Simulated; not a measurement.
# The vacancy V_Cs in Cs2HfF6 (P-3m1) at charge 0, part 2 of 2

Wanted: the geometry of V_Cs at charge 0 in Cs2HfF6 (P-3m1), and the states that it brings. We take a cell of 216 host atoms with 1 Cs taken out.

Plane-wave PAW DFT, r2SCAN; relaxation and single points of a defect supercell.

So far. Step 2 (The atoms on their starting sites, r2SCAN): The largest moments in the atoms' spheres: F28 0.07, F30 0.07, F79 0.07, F172 0.06, F186 0.06, F188 0.06 μB.

## (4) Single point

Level of this step: plane-wave PAW DFT, r2SCAN; single point of a supercell.

The energy is taken again at one point at (¼, ¼, ¼), on the same structure. This run also reports how far each state near the gap is spread, and the spin density at the nuclei.

The sampling is now one point at (¼, ¼, ¼).

q0_M1.quarter/input.yaml reads:

```yaml
crystal:
  checkpoint: "../q0_M1.relax_smeared.run"
  host: checkpoint
basis:
  ecutwfc: 500
  xc_grid: 2
hamiltonian:
  xc: r2scan
kpoints:
  mp_grid: { grid: [1, 1, 1], shift: [0.25, 0.25, 0.25] }
magnetization:
  spin_polarized: true
  initial_magnetization: 1
  spin_locking: { lock_magnetization: hard }
scf:
  occupations: { method: fermi_dirac, width: 0.01 }
  max_iter: 100
output:
  forces: true
  charged_corrections:
    epsilon: [2.36, 2.36, 2.28]
    static_epsilon: [9.23, 9.23, 9.7]
    defect_position: [0.492796, 0.659463, 0.449247]
  eigenvalues: true
  eigenstates: { localisation: true }
  efg: {}
checkpoint:
  read: "../q0_M1.relax_smeared.run"
  write: "../q0_M1.quarter.run"
  compress: false
  write_wavefunctions: false
  write_every: 100000
```

Started as:

```sh
dft run input.yaml --threads 32 --pin off --max-ram 84787MiB --backend cuda --events-out ev --progress --plain --runs-dir out --max-vram 78GiB
```

Numbers of over 12 decimals in the logs are rounded to 6 here.

Log:

```text
[...]
crystal.checkpoint: the structure is that of <dir>, a `relax` run, at its step 5: its result, under r2scan at a charge of 0 e; 215 atoms read, 0 with a starting moment; crystal.structure_sha256 for this input is
Cs, Hf: output.efg is read without spin–orbit coupling, which moves field gradients at and beside such atoms by some per cent and up to a factor of two; PAW files take it under magnetization.noncollinear and magnetization.spin_orbit
[...]
GPU FFT provider: cuFFT
GPU libraries: cuBLAS 13.8.1, cuFFT 12.4.0, cuSOLVER 12.3.2
[...]
Crystal: 215 atoms, lattice volume = 4219.532 Å³
Basis set: ecut = 500 eV, 107169 PW (Γ), exchange–correlation on 240×240×288 points (8 copies of the dense FFT grid, shifted against one another)
Bands: 1243, of which v1, the nominal top of the filled ones, is band 1028 counted from 1 (1027 counted from 0)
Symmetry: 1 space group operations
[...]
SCF converged after 17 iterations
Magnetization: 1.0000 μB (1028.0000 up, 1027.0000 down)
Absolute magnetization: 1.1352 μB (∫|ρ↑−ρ↓|, with the PAW one-centre terms)
[...]
Per-site moments (μB) at R_I (Å): [(7.39037121752666e-5, 1.280676), (7.270596673763691e-5, 1.280862), (0.000156204, 1.275699), [... 6 left out ...]
Free energy (F): -761814.401627 eV
[...]
Internal energy: -761814.369066 eV  (E = F + TS)
E sigma→0 (E₀):  -761814.385346 eV
Entropy (-TS):   -0.032561 eV (-0.151 meV/atom)
Fermi energy:    1.773212 (↑ 5.931628, ↓ 1.773212) eV
[...]
--- Forces (eV/Å), atoms counted from 1 ---
  atom   1  Cs    -0.00162253    -0.00081746     0.00010862
  atom   2  Cs     0.00122185     0.00029126    -0.00154730
  [... 4 atoms left out ...]
  [... 209 more lines of this table ...]
  max |Σ_I F_I| component: 7.73e-3 eV/Å
--- PAW observables at the nuclei: V_zz in 10²¹ V/m², potentials from the cell's mean, atoms counted from 1 ---
  [...]
--- Band table (eV) ---
[...]
```

The job ended after 40 s (1 × NVIDIA GB200 with 32 threads of Arm Neoverse V2, shared host; peak memory 6.7 GiB; 9.5 min of CPU time).

Under r2SCAN at one point at (¼, ¼, ¼) the largest force component on this structure is 0.02 eV/Å.

From eigenstates.tsv, first k-point; energies on the run's zero. The participation number counts the atoms that a state is spread over, of 215; bands count from 0.

```tsv
spin	band	energy (eV)	occupation	participation	largest share on	share
down	1022	1.744	0.95	33.2	F80	0.08
down	1023	1.747	0.93	30.6	F150	0.11
down	1024	1.749	0.92	53.6	F82	0.04
down	1025	1.752	0.89	33.1	F172	0.09
down	1026	1.758	0.82	43.6	F84	0.05
down	1027	1.764	0.71	29.8	F178	0.07
down	1028	10.120	0.00	132.9	Hf5	0.02
down	1029	10.262	0.00	64.6	Hf94	0.03
down	1030	10.276	0.00	61.0	Hf42	0.04
down	1031	10.295	0.00	35.4	Hf41	0.06
down	1032	10.297	0.00	37.7	Hf59	0.06
up	1022	1.716	1.00	94.4	F32	0.02
up	1023	1.719	1.00	81.2	F61	0.03
up	1024	1.720	1.00	96.1	F121	0.02
up	1025	1.722	1.00	62.2	F160	0.04
up	1026	1.725	1.00	82.6	F32	0.03
up	1027	1.728	1.00	80.2	F99	0.04
up	1028	10.119	0.00	133.0	Hf5	0.02
up	1029	10.261	0.00	65.0	Hf94	0.03
up	1030	10.275	0.00	61.5	Hf42	0.03
up	1031	10.293	0.00	35.3	Hf42	0.06
up	1032	10.296	0.00	37.4	Hf59	0.06
```

The largest moments in the atoms' spheres: F132 0.04, F48 0.04, F80 0.03, F178 0.03, F84 0.03, F150 0.03 μB.

Isotropic hyperfine couplings from the contact spin densities (Fermi contact term with core polarisation, no dipolar part), the largest:

```tsv
atom	isotope	distance from the centre (Å)	contact spin density (e/Å³)	A (MHz)
F132	19F	5.48	0.0283	17.7
F48	19F	5.48	0.0270	16.8
F80	19F	5.47	0.0262	16.3
F84	19F	5.40	0.0246	15.4
F178	19F	5.40	0.0246	15.3
F150	19F	5.49	0.0244	15.2
F82	19F	5.47	0.0243	15.2
F212	19F	5.41	0.0237	14.8
F10	19F	5.48	0.0236	14.7
F30	19F	3.43	0.0186	11.6
```

From the caveats of place-levels on the r2SCAN run of this state at one point at (¼, ¼, ¼), each cut to its opening words:

- charge 0 (1 μB): its displacements don't fall off away from the defect: farther atoms stand 0.011 Å off the host's places
- charge 0 (1 μB): flagged: stability check not made

## (5) Results

* charge: 0
* total moment: 1.00 μB, locked in the input
* energy gained in the first finished relaxation of this state as set up: 2.07 eV, from the randomly displaced start
* largest displacement from the ideal sites: 0.20 Å
* atoms nearest to the centre: F 3.19, F 3.19, F 3.19, F 3.33, F 3.33, F 3.34, F 3.34, F 3.34, F 3.35 Å
* largest moment in an atom's sphere (r2SCAN, zone centre alone, ideal sites): 0.07 μB on F28, 3.3 Å from the centre; 2 others come within a tenth of that
* states at the filling edge: filled in part
* largest moment in an atom's sphere: 0.04 μB on F132, 5.5 Å from the centre; 2 others come within a tenth of that

In words: At charge 0 the cell relaxes by 2.07 eV from its start (a figure that depends in part on that start) in its first finished relaxation; after the last one (r2SCAN) atoms stand up to 0.20 Å from the ideal sites. place-levels (r2SCAN) holds charge 0 at 1 μB, and puts (0/−1) at 0.18 eV above the valence top, with a gap of 8.27 eV. Counted from the ideal sites, the relaxation gains 0.27 eV. Under r2SCAN, the energy fell by 2.072 eV from the randomly displaced start; against the sites as typed, Cs180 ends farthest off, by 0.20 Å, once the mean shift is taken out. Under r2SCAN at one point at (¼, ¼, ¼), some levels at the filling edge are filled in part, under a smearing of 0.01 eV. Fixed occupations did not converge here, and a width of 0.01 eV did. What this leaves open: one k-point off the zone centre stands for the whole zone; r2SCAN makes the gap too small and tends to spread out bound carriers; spin–orbit coupling, which can matter with heavy atoms, is left out.

[Logs are printed without paths, hosts, clocks, repeated set-up lines and the standing remarks that a program may print on its own settings, such as how far it seeks lower states.]

[Hosts, paths, dates, database ids (printed as entryN), source tags and the programs' standing remarks are cut or masked in the printed files.]

[A defect's name tells the site on which it was built; relaxed atoms can leave that site.]

[For some hosts the program warned that the k-mesh of the response run may be too coarse for force constants and the static dielectric constant; such warnings are not shown here.]
